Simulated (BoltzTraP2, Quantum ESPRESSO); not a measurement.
# ZnSe (Stilleite): band edges, effective masses and transport, part 3 of 4

Aim: where do the bands of ZnSe (Stilleite) have their extrema, how heavy are electrons and holes, and what Seebeck coefficient follows?

Quantum ESPRESSO 7.5; DFT LDA, scalar-relativistic, plane waves, PseudoDojo norm-conserving pseudopotentials.

So far, gap on the ground-state mesh (eV): step 2 (a first look on a coarse mesh) 1.03; step 3 (ground state) 1.03.

**4. Bands over the whole zone**

A mesh of 20×20×20 points at fixed density shows where the extrema lie and feeds the interpolation.

The input, nscf.in:

```
&control
  verbosity = 'high'
   calculation = 'nscf'
   prefix = 'x'
   outdir = './tmp'
   pseudo_dir = './pseudo'
/
&system
  nbnd = 26
   ibrav = 0
   nat = 2
   ntyp = 2
   ecutwfc = 86.0
   occupations = 'fixed'
/
&electrons
  diago_full_acc = .true.
  diago_thr_init = 1.0d-9
   conv_thr = 1.0d-12
   mixing_beta = 0.7
   electron_maxstep = 100
/
ATOMIC_SPECIES
 Zn     65.3800  Zn.upf
 Se     78.9710  Se.upf
CELL_PARAMETERS angstrom
     0.000000000    2.833800000    2.833800000
     2.833800000    0.000000000    2.833800000
     2.833800000    2.833800000    0.000000000
ATOMIC_POSITIONS crystal
 Zn     0.000000000   0.000000000   0.000000000
 Se     0.750000000   0.750000000   0.750000000
K_POINTS automatic
 20 20 20 0 0 0
```

Launch:

```
OMP_NUM_THREADS=1 mpirun -n 8 pw.x -nk 8 -in nscf.in > nscf.out
```

The log of the run:

```text
[banner, memory and clock lines left out]
Program PWSCF v.7.5

     Atomic positions and unit cell read from directory:
     ./tmp/x.save/

     Message from routine setup:
     using ibrav=0 with symmetry is DISCOURAGED, use correct ibrav instead

     G-vector sticks info

     bravais-lattice index     =            0
     lattice parameter (alat)  =       7.5733  a.u.
     unit-cell volume          =     307.1384 (a.u.)^3
     number of atoms/cell      =            2
     number of atomic types    =            2
     number of electrons       =        36.00
     number of Kohn-Sham states=           26
     kinetic-energy cutoff     =      86.0000  Ry
     charge density cutoff     =     344.0000  Ry
     Exchange-correlation= SLA  PW   NOGX NOGC
                           (   1   4   0   0   0   0   0)

     celldm(1)=   7.573263  celldm(2)=   0.000000  celldm(3)=   0.000000
     celldm(4)=   0.000000  celldm(5)=   0.000000  celldm(6)=   0.000000

     crystal axes: (cart. coord. in units of alat)
               a(1) = (   0.000000   0.707107   0.707107 )
               a(2) = (   0.707107   0.000000   0.707107 )
               a(3) = (   0.707107   0.707107   0.000000 )

     reciprocal axes: (cart. coord. in units 2 pi/alat)
               b(1) = ( -0.707107  0.707107  0.707107 )
               b(2) = (  0.707107 -0.707107  0.707107 )
               b(3) = (  0.707107  0.707107 -0.707107 )

     PseudoPot. # 1 for Zn read from file:
     ./pseudo/Zn.upf
     Pseudo is Norm-conserving + core correction, Zval = 20.0
     Using radial grid of 1296 points,  6 beta functions with:
                l(1) =   0
                l(2) =   0
                l(3) =   1
                l(4) =   1
                l(5) =   2
                l(6) =   2

     PseudoPot. # 2 for Se read from file:
     ./pseudo/Se.upf
     Pseudo is Norm-conserving + core correction, Zval = 16.0
     Using radial grid of 1198 points,  6 beta functions with:
                l(1) =   0
                l(2) =   0
                l(3) =   1
                l(4) =   1
                l(5) =   2
                l(6) =   2

     atomic species   valence    mass     pseudopotential
     Zn               20.00    65.38000     Zn( 1.00)
     Se               16.00    78.97100     Se( 1.00)

     24 Sym. Ops. (no inversion) found

   Cartesian axes

     site n.     atom                  positions (alat units)
         1        Zn     tau(   1) = (   0.0000000   0.0000000   0.0000000  )
         2        Se     tau(   2) = (   1.0606602   1.0606602   1.0606602  )

   Crystallographic axes

     site n.     atom                  positions (cryst. coord.)
         1        Zn     tau(   1) = (  0.0000000  0.0000000  0.0000000  )
         2        Se     tau(   2) = (  0.7500000  0.7500000  0.7500000  )

     number of k points=   256
                       cart. coord. in units 2pi/alat
        k(    1) = (   0.0000000   0.0000000   0.0000000), wk =   0.0002500
        k(    2) = (   0.0353553   0.0353553  -0.0353553), wk =   0.0020000
        k(    3) = (   0.0707107   0.0707107  -0.0707107), wk =   0.0020000
        k(    4) = (   0.1060660   0.1060660  -0.1060660), wk =   0.0020000
        k(    5) = (   0.1414214   0.1414214  -0.1414214), wk =   0.0020000
        k(    6) = (   0.1767767   0.1767767  -0.1767767), wk =   0.0020000
        [...]

                       cryst. coord.
        k(    1) = (   0.0000000   0.0000000   0.0000000), wk =   0.0002500
        k(    2) = (  -0.0000000  -0.0000000   0.0500000), wk =   0.0020000
        k(    3) = (  -0.0000000  -0.0000000   0.1000000), wk =   0.0020000
        k(    4) = (   0.0000000   0.0000000   0.1500000), wk =   0.0020000
        k(    5) = (  -0.0000000  -0.0000000   0.2000000), wk =   0.0020000
        k(    6) = (   0.0000000   0.0000000   0.2500000), wk =   0.0020000
        [...]

     Dense  grid:    33079 G-vectors     FFT dimensions: (  45,  45,  45)

     Dynamical RAM for                 wfc:       1.64 MB

     Dynamical RAM for     wfc (w. buffer):       1.64 MB

     Dynamical RAM for           str. fact:       1.01 MB

     Dynamical RAM for           local pot:       0.00 MB

     Dynamical RAM for          nlocal pot:       2.27 MB

     Dynamical RAM for                qrad:       2.98 MB

     Dynamical RAM for          rho,v,vnew:       3.60 MB

     Dynamical RAM for           G-vectors:       2.15 MB

     Dynamical RAM for          h,s,v(r/c):       0.12 MB

     Dynamical RAM for          <psi|beta>:       0.01 MB

     Dynamical RAM for                 psi:       3.28 MB

     Dynamical RAM for                hpsi:       3.28 MB

     Dynamical RAM for      wfcinit/wfcrot:       3.30 MB

     The potential is recalculated from file :
     ./tmp/x.save/charge-density

     Starting wfcs are   19 randomized atomic wfcs +    7 random wfcs

     Band Structure Calculation
     Davidson diagonalization with overlap

     Computing kpt #:     1  of    32 on this pool

     Computing kpt #:     2  of    32 on this pool

     Computing kpt #:     3  of    32 on this pool

     Computing kpt #:     4  of    32 on this pool

     Computing kpt #:     5  of    32 on this pool

     Computing kpt #:     6  of    32 on this pool

     Computing kpt #:     7  of    32 on this pool

     Computing kpt #:     8  of    32 on this pool

     Computing kpt #:     9  of    32 on this pool

     Computing kpt #:    10  of    32 on this pool

     Computing kpt #:    11  of    32 on this pool

     Computing kpt #:    12  of    32 on this pool

     Computing kpt #:    13  of    32 on this pool

     Computing kpt #:    14  of    32 on this pool

     Computing kpt #:    15  of    32 on this pool

     Computing kpt #:    16  of    32 on this pool

[...]
Computing kpt #:    25  of    32 on this pool

     Computing kpt #:    26  of    32 on this pool

     Computing kpt #:    27  of    32 on this pool

     Computing kpt #:    28  of    32 on this pool

     Computing kpt #:    29  of    32 on this pool

     Computing kpt #:    30  of    32 on this pool

     Computing kpt #:    31  of    32 on this pool

     Computing kpt #:    32  of    32 on this pool

     ethr =  1.00E-09,  avg # of iterations = 24.9

     End of band structure calculation

          k = 0.0000 0.0000 0.0000 (  4111 PWs)   bands (ev):

  -116.4066 -71.0263 -71.0263 -71.0263 -38.9989 -38.9989 -38.9989 -38.9937
   -38.9937  -5.2543   1.4174   1.4174   1.4174   1.7785   1.7785   8.0662
     8.0662   8.0662   9.0963  13.7867  13.7867  13.7867  17.7140  19.5825
    19.5825  20.9618

          k = 0.0354 0.0354-0.0354 (  4135 PWs)   bands (ev):

  -116.4066 -71.0263 -71.0263 -71.0263 -38.9989 -38.9989 -38.9989 -38.9937
   -38.9937  -5.2377   1.4181   1.4201   1.4201   1.7782   1.7782   7.6949
     8.0397   8.0397   9.4202  13.7468  13.8324  13.8324  17.8952  19.3312
    19.3312  20.7794

          k = 0.0707 0.0707-0.0707 (  4141 PWs)   bands (ev):

  -116.4066 -71.0263 -71.0263 -71.0263 -38.9989 -38.9988 -38.9988 -38.9937
   -38.9937  -5.1891   1.4211   1.4277   1.4277   1.7774   1.7774   7.0351
     7.9648   7.9648   9.9233  13.6902  13.9579  13.9579  18.3532  18.9138
    18.9138  20.4343

          k = 0.1061 0.1061-0.1061 (  4131 PWs)   bands (ev):

  -116.4066 -71.0263 -71.0263 -71.0263 -38.9989 -38.9988 -38.9988 -38.9936
   -38.9936  -5.1113   1.4292   1.4392   1.4392   1.7768   1.7768   6.3282
     7.8538   7.8538  10.3274  13.7457  14.1302  14.1302  18.5806  18.5806
    18.7908  20.3243

     [... levels at further points cut ...]
          k =-0.7071 0.3536 0.0000 (  4156 PWs)   bands (ev):

  -116.4066 -71.0263 -71.0263 -71.0263 -38.9988 -38.9988 -38.9985 -38.9937
   -38.9935  -4.1928   1.5336   1.6185   1.7483   1.7487   2.0787   3.3201
     5.2703   5.3734  13.4160  13.5105  14.8794  15.6365  19.5819  21.8559
    21.9862  22.7388

     highest occupied, lowest unoccupied level (ev):     8.0662    9.0963

     XML data file, pseudopotentials, collected wavefunctions
```

The job ended after 30 s (8 MPI ranks of Arm Neoverse V1, shared host; peak memory 0.08 GiB; 3.9 min of CPU time).

This step gave:

```
gap on the band mesh : 1.030 eV
```

**5. Effective masses**

Central differences along 13 directions give the curvature at each extremum. Two step lengths are used, which the caption names.

bands.in, as its differences from nscf.in of step 4:

```diff
@@ -2,3 +2,3 @@
   verbosity = 'high'
-   calculation = 'nscf'
+   calculation = 'bands'
    prefix = 'x'
@@ -32,3 +32,12 @@
  Se     0.750000000   0.750000000   0.750000000
-K_POINTS automatic
- 20 20 20 0 0 0
+K_POINTS crystal
+ 106
+   0.000000000  0.000000000  0.000000000 1
+   0.000000000  0.003608106  0.003608106 1
+   0.003608106  0.000000000  0.003608106 1
+   0.003608106  0.003608106  0.000000000 1
+   0.002551316  0.002551316  0.005102633 1
+  -0.002551316  0.002551316  0.000000000 1
+   0.002551316  0.005102633  0.002551316 1
+  -0.002551316  0.000000000  0.002551316 1
+      [... 98 more points cut here ...]
```

Launch:

```
OMP_NUM_THREADS=1 mpirun -n 8 pw.x -nk 8 -in bands.in > bands.out
```

The log of the run:

```text
[banner, memory and clock lines left out]
Program PWSCF v.7.5

     Atomic positions and unit cell read from directory:
     ./tmp/x.save/

     Message from routine setup:
     using ibrav=0 with symmetry is DISCOURAGED, use correct ibrav instead

     G-vector sticks info

     bravais-lattice index     =            0
     lattice parameter (alat)  =       7.5733  a.u.
     unit-cell volume          =     307.1384 (a.u.)^3
     number of atoms/cell      =            2
     number of atomic types    =            2
     number of electrons       =        36.00
     number of Kohn-Sham states=           26
     kinetic-energy cutoff     =      86.0000  Ry
     charge density cutoff     =     344.0000  Ry
     Exchange-correlation= SLA  PW   NOGX NOGC
                           (   1   4   0   0   0   0   0)

     celldm(1)=   7.573263  celldm(2)=   0.000000  celldm(3)=   0.000000
     celldm(4)=   0.000000  celldm(5)=   0.000000  celldm(6)=   0.000000

     crystal axes: (cart. coord. in units of alat)
               a(1) = (   0.000000   0.707107   0.707107 )
               a(2) = (   0.707107   0.000000   0.707107 )
               a(3) = (   0.707107   0.707107   0.000000 )

     reciprocal axes: (cart. coord. in units 2 pi/alat)
               b(1) = ( -0.707107  0.707107  0.707107 )
               b(2) = (  0.707107 -0.707107  0.707107 )
               b(3) = (  0.707107  0.707107 -0.707107 )

     PseudoPot. # 1 for Zn read from file:
     ./pseudo/Zn.upf
     Pseudo is Norm-conserving + core correction, Zval = 20.0
     Using radial grid of 1296 points,  6 beta functions with:
                l(1) =   0
                l(2) =   0
                l(3) =   1
                l(4) =   1
                l(5) =   2
                l(6) =   2

     PseudoPot. # 2 for Se read from file:
     ./pseudo/Se.upf
     Pseudo is Norm-conserving + core correction, Zval = 16.0
     Using radial grid of 1198 points,  6 beta functions with:
                l(1) =   0
                l(2) =   0
                l(3) =   1
                l(4) =   1
                l(5) =   2
                l(6) =   2

     atomic species   valence    mass     pseudopotential
     Zn               20.00    65.38000     Zn( 1.00)
     Se               16.00    78.97100     Se( 1.00)

     24 Sym. Ops. (no inversion) found

   Cartesian axes

     site n.     atom                  positions (alat units)
         1        Zn     tau(   1) = (   0.0000000   0.0000000   0.0000000  )
         2        Se     tau(   2) = (   1.0606602   1.0606602   1.0606602  )

   Crystallographic axes

     site n.     atom                  positions (cryst. coord.)
         1        Zn     tau(   1) = (  0.0000000  0.0000000  0.0000000  )
         2        Se     tau(   2) = (  0.7500000  0.7500000  0.7500000  )

     number of k points=   106
                       cart. coord. in units 2pi/alat
        k(    1) = (   0.0000000   0.0000000   0.0000000), wk =   0.0188679
        k(    2) = (   0.0051026  -0.0000000   0.0000000), wk =   0.0188679
        k(    3) = (  -0.0000000   0.0051026   0.0000000), wk =   0.0188679
        k(    4) = (   0.0000000  -0.0000000   0.0051026), wk =   0.0188679
        k(    5) = (   0.0036081   0.0036081  -0.0000000), wk =   0.0188679
        k(    6) = (   0.0036081  -0.0036081   0.0000000), wk =   0.0188679
        [...]

                       cryst. coord.
        k(    1) = (   0.0000000   0.0000000   0.0000000), wk =   0.0188679
        k(    2) = (  -0.0000000   0.0036081   0.0036081), wk =   0.0188679
        k(    3) = (   0.0036081  -0.0000000   0.0036081), wk =   0.0188679
        k(    4) = (   0.0036081   0.0036081  -0.0000000), wk =   0.0188679
        k(    5) = (   0.0025513   0.0025513   0.0051026), wk =   0.0188679
        k(    6) = (  -0.0025513   0.0025513  -0.0000000), wk =   0.0188679
        [...]

     Dense  grid:    33079 G-vectors     FFT dimensions: (  45,  45,  45)

     Dynamical RAM for                 wfc:       1.64 MB

     Dynamical RAM for     wfc (w. buffer):       1.64 MB

     Dynamical RAM for           str. fact:       1.01 MB

     Dynamical RAM for           local pot:       0.00 MB

     Dynamical RAM for          nlocal pot:       2.27 MB

     Dynamical RAM for                qrad:       2.98 MB

     Dynamical RAM for          rho,v,vnew:       3.60 MB

     Dynamical RAM for           G-vectors:       2.15 MB

     Dynamical RAM for          h,s,v(r/c):       0.12 MB

     Dynamical RAM for          <psi|beta>:       0.01 MB

     Dynamical RAM for                 psi:       3.28 MB

     Dynamical RAM for                hpsi:       3.28 MB

     Dynamical RAM for      wfcinit/wfcrot:       3.30 MB

     The potential is recalculated from file :
     ./tmp/x.save/charge-density

     Starting wfcs are   19 randomized atomic wfcs +    7 random wfcs

     Band Structure Calculation
     Davidson diagonalization with overlap

     Computing kpt #:     1  of    14 on this pool

     Computing kpt #:     2  of    14 on this pool

     Computing kpt #:     3  of    14 on this pool

     Computing kpt #:     4  of    14 on this pool

     Computing kpt #:     5  of    14 on this pool

     Computing kpt #:     6  of    14 on this pool

     Computing kpt #:     7  of    14 on this pool

     Computing kpt #:     8  of    14 on this pool

     Computing kpt #:     9  of    14 on this pool

     Computing kpt #:    10  of    14 on this pool

     Computing kpt #:    11  of    14 on this pool

     Computing kpt #:    12  of    14 on this pool

     Computing kpt #:    13  of    14 on this pool

     Computing kpt #:    14  of    14 on this pool

     ethr =  1.00E-09,  avg # of iterations = 40.2

     End of band structure calculation

          k = 0.0000 0.0000 0.0000 (  4111 PWs)   bands (ev):

  -116.4066 -71.0263 -71.0263 -71.0263 -38.9989 -38.9989 -38.9989 -38.9937
   -38.9937  -5.2543   1.4174   1.4174   1.4174   1.7785   1.7785   8.0662
     8.0662   8.0662   9.0963  13.7867  13.7867  13.7867  17.7140  19.5825
    19.5825  20.9618

          k = 0.0051-0.0000 0.0000 (  4111 PWs)   bands (ev):

  -116.4066 -71.0263 -71.0263 -71.0263 -38.9989 -38.9989 -38.9989 -38.9937
   -38.9937  -5.2542   1.4174   1.4175   1.4175   1.7785   1.7785   8.0632
     8.0658   8.0658   9.0994  13.7859  13.7874  13.7874  17.7153  19.5779
    19.5827  20.9623

          k =-0.0000 0.0051 0.0000 (  4111 PWs)   bands (ev):

  -116.4066 -71.0263 -71.0263 -71.0263 -38.9989 -38.9989 -38.9989 -38.9937
   -38.9937  -5.2542   1.4174   1.4175   1.4175   1.7785   1.7785   8.0632
     8.0658   8.0658   9.0994  13.7859  13.7874  13.7874  17.7153  19.5779
    19.5827  20.9623

          k = 0.0000-0.0000 0.0051 (  4111 PWs)   bands (ev):

  -116.4066 -71.0263 -71.0263 -71.0263 -38.9989 -38.9989 -38.9989 -38.9937
   -38.9937  -5.2542   1.4174   1.4175   1.4175   1.7785   1.7785   8.0632
     8.0658   8.0658   9.0994  13.7859  13.7874  13.7874  17.7153  19.5779
    19.5827  20.9623

     [... levels at further points cut ...]
          k = 0.0110-0.0110-0.0110 (  4111 PWs)   bands (ev):

  -116.4066 -71.0263 -71.0263 -71.0263 -38.9989 -38.9989 -38.9989 -38.9937
   -38.9937  -5.2527   1.4175   1.4177   1.4177   1.7785   1.7785   8.0198
     8.0636   8.0636   9.1382  13.7823  13.7913  13.7913  17.7323  19.5521
    19.5521  20.9418

     XML data file, pseudopotentials, collected wavefunctions
```

It took 15 s on 8 MPI ranks; peak memory 0.09 GiB; 1.9 min of CPU time.

This step gave:

```yaml
gap: 1.030 eV
least_direct_gap_at_the_extrema: 1.030 eV
```

Principal masses from central differences at 0.008 and 0.03 1/Å; none where several bands meet, where no mass tensor could be fitted or where the gap at the point is too small for a parabola; 0.04 and 0.08 1/Å away from Γ, where the plane-wave count jumps with k. Band extrema:

| band | point | k1 | k2 | k3 | valleys in the zone | degeneracy | E - E_VBM (eV) | direct gap there (eV) | m1 (m_e) | m2 (m_e) | m3 (m_e) | DOS mass of one valley (m_e) | conductivity mass (m_e) | non-parabolicity (1/eV) |
| --- | --- | --- | --- | --- | --- | --- | --- | --- | --- | --- | --- | --- | --- | --- |
| conduction | Γ | 0 | 0 | 0 | 1 | 1 | 1.03 | 1.03 | 0.0784 | 0.0784 | 0.0784 | 0.0784 | 0.0784 | 0.98 |
| valence | Γ | 0 | 0 | 0 | 1 | 3 | 0 | 1.03 | - | - | - | - | - | - |

Cartesian directions of the cell. Directional masses, by row:

| band | point | branch from the edge | offset from the edge (eV) | m along 100 (m_e) | m along 010 (m_e) | m along 001 (m_e) | m along 110 (m_e) | m along 101 (m_e) | m along 011 (m_e) | m along 111 (m_e) |
| --- | --- | --- | --- | --- | --- | --- | --- | --- | --- | --- |
| conduction | Γ | 1 | 0 | 0.0784 | 0.0784 | 0.0784 | 0.0784 | 0.0784 | 0.0784 | 0.0784 |
| valence | Γ | 1 | 0 | 0.593 | 0.593 | 0.593 | 3.24 | 3.24 | 3.24 | 1.3 |
| valence | Γ | 2 | 0 | 0.593 | 0.593 | 0.593 | 0.593 | 0.593 | 0.593 | 1.3 |
| valence | Γ | 3 | 0 | 0.0817 | 0.0817 | 0.0817 | 0.0735 | 0.0735 | 0.0735 | 0.0711 |

Band alignment, in eV, zero at the valence-band maximum:

|  | energy (eV) |
| --- | --- |
| conduction Γ | 1.03 |
| valence Γ | 0.00 |
| valence Γ | 0.00 |
| valence Γ | 0.00 |

The refined gap is 1.030 eV, within a few meV of the value on the ground-state mesh. The valence top is threefold here, which spin–orbit coupling would split.

[end of part 3 of 4]

[Launcher and loader lines and one remark on files are left out of these logs.]

[Logs are printed without paths, hosts, clocks, repeated set-up lines and the standing remarks that a program may print on its own settings, such as how far it seeks lower states.]

[Hosts, paths, dates, database ids (printed as entryN), source tags and the programs' standing remarks are cut or masked in the printed files.]
